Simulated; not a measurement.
# Quasiparticle gap of SiC (P6_3mc)

Aim: the quasiparticle gap of SiC (P6_3mc), starting from HSE06.

Method: HSE06, then G0W0 on it, plane waves, PAW.

**Experimental background.**

- Gap 3.26 eV: band gap of pure 4H-SiC, stated as experimental; bulk crystal (pure 4H-SiC, measurement details not given) (quoted in “IBIL Measurement and Optical Simulation of the DI Center in 4H-SiC”, 2023, pmc:10096426).

- Gap 3.2 eV: experimental band gap quoted from earlier work; bulk crystal (quoted in “Local vibrational modes of Si vacancy spin qubits in SiC”, 2020, arxiv:2002.00067).

- Gap 3.285 eV: band gap at low temperature, quoted from earlier experiments; bulk crystal (quoted in “Excitation properties of the divacancy in 4H-SiC”, 2018, arxiv:1804.01167).

Report form: the programs' logs are mostly left out.

In doubt: masses and optical values from hybrid runs of this build are listed as unsure (step 3), which bears on the screening that GW takes from such a start.

## (1) The starting structure

The structure is hexagonal, space group P6_3mc (No. 186). Conventional cell: a = 3.076 Å, b = 3.076 Å, c = 10.071 Å, α = 90.00°, β = 90.00°, γ = 120.00°. Nearest to Si lie 4 C at 1.88 to 1.89 Å. Nearest to C lie 4 Si at 1.88 to 1.89 Å. C has 4 Si at 1.88 to 1.89 Å nearest. Farther neighbours are not listed.

Coordinates:

```cif
data_structure
_symmetry_space_group_name_H-M 'P 1'
_symmetry_Int_Tables_number 1
_cell_length_a 3.0757
_cell_length_b 3.0757
_cell_length_c 10.0706
_cell_angle_alpha 90.000
_cell_angle_beta 90.000
_cell_angle_gamma 120.000
_cell_volume 82.50
loop_
_atom_site_label
_atom_site_type_symbol
_atom_site_fract_x
_atom_site_fract_y
_atom_site_fract_z
_atom_site_occupancy
Si1 Si 0.66667 0.33333 0.93784 1
Si2 Si 0.33333 0.66667 0.43784 1
Si3 Si 0.00000 0.00000 0.68789 1
Si4 Si 0.00000 0.00000 0.18789 1
C5 C 0.66667 0.33333 0.74980 1
C6 C 0.33333 0.66667 0.24980 1
C7 C 0.00000 0.00000 0.50046 1
C8 C 0.00000 0.00000 0.00046 1
```

The cell and positions are those that the Materials Project relaxed with its own functionals (PBE, PBE+U or r2SCAN), kept fixed. The default PAW set here is soft_2. Its files were made with PBE.

## (2) HSE06 levels on the mesh and at listed points

HSE06 mixes in a quarter of exact exchange at short range.

This step: DFT, HSE06, plane waves, PAW.

Input file input.yaml:

```yaml
crystal:
  lattice:
    - [3.0756941497, 0.0, 0.0]
    - [-1.5378470748, 2.6636292679, 0.0]
    - [0.0, 0.0, 10.07064648]
  atoms:
    - { symbol: Si, position: [0.66666667, 0.33333333, 0.93784198] }
    - { symbol: Si, position: [0.33333333, 0.66666667, 0.43784198] }
    - { symbol: Si, position: [0.0, 0.0, 0.68789438] }
    - { symbol: Si, position: [0.0, 0.0, 0.18789438] }
    - { symbol: C, position: [0.66666667, 0.33333333, 0.74980259] }
    - { symbol: C, position: [0.33333333, 0.66666667, 0.24980259] }
    - { symbol: C, position: [0.0, 0.0, 0.50046005] }
    - { symbol: C, position: [0.0, 0.0, 0.00046005] }
kpoints:
  mp_grid: { grid: [6, 6, 2] }
  band_path:
    path:
      - [0.0, 0.0, 0.0]
      - [0.5, 0.0, 0.0]
      - [0.33333333, 0.33333333, 0.0]
      - [0.0, 0.0, 0.5]
      - [0.5, 0.0, 0.5]
      - [0.33333333, 0.33333333, 0.5]
    npoints: 1
hamiltonian:
  xc: hse06
scf:
  occupations: { method: fixed }
  n_extra_bands: 6
output:
  eigenvalues: true
```

The run is started by

```bash
$ dft run input.yaml --threads 3 --pin off --max-ram 92160MiB --backend cuda --events-out ev --progress --plain --runs-dir out --devices 1 --max-vram 13GiB
```

Elapsed: 18 s, on 1 × NVIDIA H100 80GB HBM3 (shared by 6 runs) with 3 threads of AMD EPYC 7R13 (Zen 3), shared host; peak memory 1.2 GiB; 25 s of CPU time.

This step gave:

```
gap                     : 3.141 eV
valence top at          : Γ
conduction bottom at    : M
least direct gap        : 4.377 eV
exact-exchange fraction : 0.25
```

Over mesh and listed points the gap is 3.141 eV, from k = Γ to k = (0.500, 0.000, 0.000). The least direct gap found is 4.377 eV, at k = (0.500, 0.000, 0.000).

## (3) The quasiparticle correction

G0W0 replaces the xc potential by a self-energy built once from the orbitals of the start. Levels are corrected in the window of bands that the input names, at points of the mesh.

This step: G0W0 on HSE06, plane waves, PAW.

input.yaml, the sections that differ from step 2:

```yaml
kpoints:
  mp_grid: { grid: [6, 6, 2] }
scf:
  occupations: { method: fixed }
gw:
  n_empty_bands: 246
  ecut_chi: 120
  qp_bands: [v2, c2]
  qp_kpoints: band_edges
  screening: { model: contour_deformation }
# crystal, hamiltonian: as in step 2
# output: removed
```

Wall time 51 s (1 × NVIDIA H100 80GB HBM3 (shared by 6 runs) with 3 threads); peak memory 1.6 GiB.

This step gave:

```
bands summed                                    : 262
RPA ε∞ on this mesh (eigenvalues)               : 5.720, 5.749, 5.749
plane waves in the screening matrix             : 251
q-points in the mesh                            : 72
G0W0 gap over the corrected points              : 3.399 eV
k of the valence top                            : 0, 0, 0
k of the conduction bottom                      : 0, -0.5, 0
starting gap on the mesh                        : 3.141 eV
Z at the valence top                            : 0.8127
Z at the conduction bottom                      : 0.8351
least direct G0W0 gap over the corrected points : 4.659 eV
```

Over 10 of 14 irreducible mesh points the G0W0 gap is 3.399 eV, from k = Γ to k = (0.000, -0.500, 0.000). The HSE06 gap of this run on the mesh is 3.141 eV. The two states that bound the G0W0 gap lie that far apart at the start, so the correction of the gap is 3.399 − 3.141 = +0.258 eV.

Labels follow the order of the start: v1 is the top filled band, c1 the lowest empty one; levels that stay degenerate share a row, the window can cut a multiplet, doubted levels are not marked in this list, bands outside the window were not corrected, and the list may be a part of the corrected levels. Levels before and after the correction, in eV, zero at the valence-band top of each column:

```csv
,conduction bottom,valence top
HSE06,3.14,0.00
G0W0,3.40,0.00
```

```csv
,level,occupation,energy (eV)
HSE06,Γ v2-v1,2,0.000
HSE06,Γ c1,0,6.294
HSE06,Γ c2,0,6.906
HSE06,(0 -0.5 0) v2,2,-1.716
HSE06,(0 -0.5 0) v1,2,-1.236
HSE06,(0 -0.5 0) c1,0,3.141
HSE06,(0 -0.5 0) c2,0,3.294
G0W0,Γ v2-v1,2,0.000
G0W0,Γ c1,0,6.641
G0W0,Γ c2,0,7.253
G0W0,(0 -0.5 0) v2,2,-1.754
G0W0,(0 -0.5 0) v1,2,-1.261
G0W0,(0 -0.5 0) c1,0,3.399
G0W0,(0 -0.5 0) c2,0,3.553
```

The parts of the quasiparticle energy for the two states that bound the G0W0 gap, in eV on the run's own scale (QP = start + Σx + Σc − Vxc, with Σc at the quasiparticle energy):

```csv
edge,k,band,start,Σx,Σc,Vxc,Z,QP
valence top,Γ,15,8.990,−18.416,1.996,−16.336,0.813,8.906
conduction bottom,"(0.000, -0.500, 0.000)",17,12.131,−7.186,−3.949,−11.308,0.835,12.305
```

For a hybrid start, Vxc holds its share of exact exchange.

## (4) Side by side

Each gap is the least one over the points named; times are wall times on shared hosts, not benchmarks. A G0W0 time includes the run's own self-consistent start. Runs with listed points see these and the mesh alone, so an edge that moves elsewhere is missed. Symmetry makes (0.500, 0.000, 0.000) and (0.000, -0.500, 0.000) one point.

```csv
level,mesh,"files, cutoff","bands summed, screening",points,gap (eV),valence top,conduction bottom,least direct gap (eV),time
HSE06,6×6×2,"soft_2 PAW, 420 eV",-,mesh and listed points,3.141,Γ,"(0.500, 0.000, 0.000)",4.377,18 s
G0W0@HSE06,6×6×2,"soft_2 PAW, 420 eV","262, 120 eV",10 of 14 irreducible mesh points,3.399,Γ,"(0.000, -0.500, 0.000)",4.659,51 s
```

Computed less measured, in eV, for the reports listed at the start; nothing is added to the computed values:

```csv
row,computed (eV),3.26 eV (quoted 2023),3.2 eV (quoted 2020),3.285 eV (quoted 2018)
"HSE06, gap",3.141,−0.119,−0.059,−0.144
"G0W0@HSE06, gap",3.399,+0.139,+0.199,+0.114
"G0W0@HSE06, least direct gap",4.659,+1.399,+1.459,+1.374
```

## (5) What came out

```yaml
hse06_gap_over_mesh_and_listed_points: 3.141 eV, from k = Γ to k = (0.500, 0.000, 0.000)
g0w0_hse06_gap_over_10_of_14_irreducible_mesh_points: 3.399 eV, from k = Γ to k = (0.000, -0.500, 0.000)
gw_settings: 6×6×2 mesh, 246 empty bands, screening to 120 eV
known_limits: finite bands, screening cutoff and k mesh; no spin-orbit coupling in G0W0
```

Over 10 of 14 irreducible mesh points the G0W0 gap is 3.399 eV, from k = Γ to k = (0.000, -0.500, 0.000). The HSE06 gap of this run on the mesh is 3.141 eV. The two states that bound the G0W0 gap lie that far apart at the start, so the correction of the gap is 3.399 − 3.141 = +0.258 eV. The valence state moves by 8.906 − 8.990 = −0.084 eV and the conduction state by 12.305 − 12.131 = +0.174 eV, on the run's own scale; how far single levels stand from their limit in bands is not shown. Both edges that HSE06 shows over mesh and listed points lie at k points where levels were corrected. Levels at other points were not corrected, so a lower G0W0 gap elsewhere in the zone is not ruled out. No second run with other bands and screening cutoff is shown, so the distance to the basis limit is not known. On another start, G0W0@PBE runs of this series (6×6×2 mesh, soft_2 PAW; not shown as steps) give 2.756 eV with 103 bands and 60 eV, 3.009 eV with 262 bands and 120 eV and 3.136 eV with 545 bands and 200 eV. G0W0 on other starts in this series, not shown as steps and not all at these settings: 3.009 eV on PBE (6×6×2, soft_2 PAW, 262 bands, 120 eV) and 3.006 eV on LDA (6×6×2, soft_2 PAW, 262 bands, 120 eV). Against experiment, G0W0@HSE06 at 3.399 eV lies +0.139 eV from 3.26 eV (quoted 2023), +0.199 eV from 3.2 eV (quoted 2020) and +0.114 eV from 3.285 eV (quoted 2018). The differences hold parts that these runs do not separate: finite bands, cutoffs and mesh, points of the zone that were not corrected, the start of G0W0, spin-orbit coupling missing from it, static nuclei, no electron-hole attraction, a cell that is not a measured one, and what each experiment reads as the gap. How much each gives is not known from the steps shown. The G0W0 runs are scalar-relativistic. No pair of G0W0 runs that differ in the mesh alone is shown (6×6×2 is a supercell whose nearest images lie 18 Å apart), so the error from the mesh is not known here. G0W0 is shown with one set of atomic data (soft_2 PAW), so the error from the files is not known here.

[Paths, hosts, dates, memory and timing lines, banners, echoed tables and standing remarks are left out of the program output.]

[Logs are printed without paths, hosts, clocks, repeated set-up lines and the standing remarks that a program may print on its own settings, such as how far it seeks lower states.]

[Runs of the session that timed out or met a known fault of the program may be left out.]

[Cells called generated may have been cut or substituted from an entry of the Crystallography Open Database or the Materials Project.]

[Hosts, paths, dates, database ids (printed as entryN), source tags and the programs' standing remarks are cut or masked in the printed files.]

[Where an RPA ε∞ is given, it is that of the G0W0 mesh and is not shown converged in it. Names of k-points follow the symmetry that the program found, which can be lower than the space group named. Band edges on a path are those of the sampled points; other points can move an edge, and change direct to indirect where valleys lie close.]

[Hybrid gaps are those of their k-mesh and are not shown converged in it.]
